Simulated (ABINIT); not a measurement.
Two runs on Li3OBr (Pm-3m).

```xyz
5
Lattice="3.9486 0.0000 0.0000 0.0000 3.9486 0.0000 0.0000 0.0000 3.9486" Properties=species:S:1:pos:R:3 pbc="T T T"
Li    1.9743    0.0000    0.0000
Li    0.0000    0.0000    1.9743
Li    0.0000    1.9743    0.0000
Br    1.9743    1.9743    1.9743
O     0.0000    0.0000    0.0000
```

The cell and positions are those that the Materials Project relaxed with its own functionals (PBE, PBE+U or r2SCAN), kept fixed.

The first (ABINIT, G0W0 on LDA, norm-conserving files, 2×2×2 mesh, 36 bands, screening to 87.1 eV, Godby-Needs plasmon pole) moved the gap on the mesh from 4.25 eV to 6.07 eV.

**Question.** What gap does the second give (ABINIT, QSGW on LDA, norm-conserving files, 2×2×2 mesh, 36 bands, screening to 87.1 eV, Godby-Needs plasmon pole, carried to self-consistency)?

7.04 eV, that is +0.96 eV from the first. Updating levels and orbitals weakens the screening, and without vertex terms the gap overshoots.

The 2×2×2 mesh is coarse for this cell, which bears on the long-range parts of exchange and screening.

In the updated screening the q = 0 part is built from Kohn-Sham bands under a rigid shift, the other q from the quasiparticle levels.

Wall times in the study that this comes from, which may hold more runs than are used here (ABINIT, LDA, Li3BrO, 5 atoms, cutoff 36 Ha), all on 4 MPI ranks of Intel Xeon Platinum 8488C (Sapphire Rapids), shared host:

| run | k-mesh | bands | screening cutoff | frequencies | runs | wall time |
| --- | --- | --- | --- | --- | --- | --- |
| SCF | 6×6×6 | – | – | – | 1 | 13 s |
| states at fixed density | 2×2×2 | 40 | – | – | 1 | 4.8 s |
| screening | 2×2×2 | 36 | 3.2 Ha | plasmon pole | 1 | 3.4 s |
| G0W0 self-energy | 2×2×2 | 36 | 3.2 Ha | plasmon pole | 1 | 3.1 s |
| QSGW self-energy, one cycle | 2×2×2 | 36 | 3.2 Ha | plasmon pole | 7 | 7.2 to 7.4 s each |
| screening, one cycle | 2×2×2 | 36 | 3.2 Ha | plasmon pole | 12 | 2.6 to 3 s each |

Each time is that of one step. Some steps read the files of earlier runs, which need not all be listed here.

[Paths, hosts, dates, memory and timing lines, banners, echoed tables and standing remarks are left out of the program output.]

[Logs are printed without paths, hosts, clocks, repeated set-up lines and the standing remarks that a program may print on its own settings, such as how far it seeks lower states.]

[Runs of the session that timed out or met a known fault of the program may be left out.]

[Hosts, paths, dates, database ids (printed as entryN), source tags and the programs' standing remarks are cut or masked in the printed files.]

[G0W0 gaps are taken among the corrected bands and points alone; a level outside them can change the order at an edge.]

[Where the unnamed code stands beside ABINIT at settings called matched, ABINIT's density can come from a denser mesh and the files from another edition; pairs whose starting gaps differed by over 0.03 eV were left out, so agreement reads better than it is.]
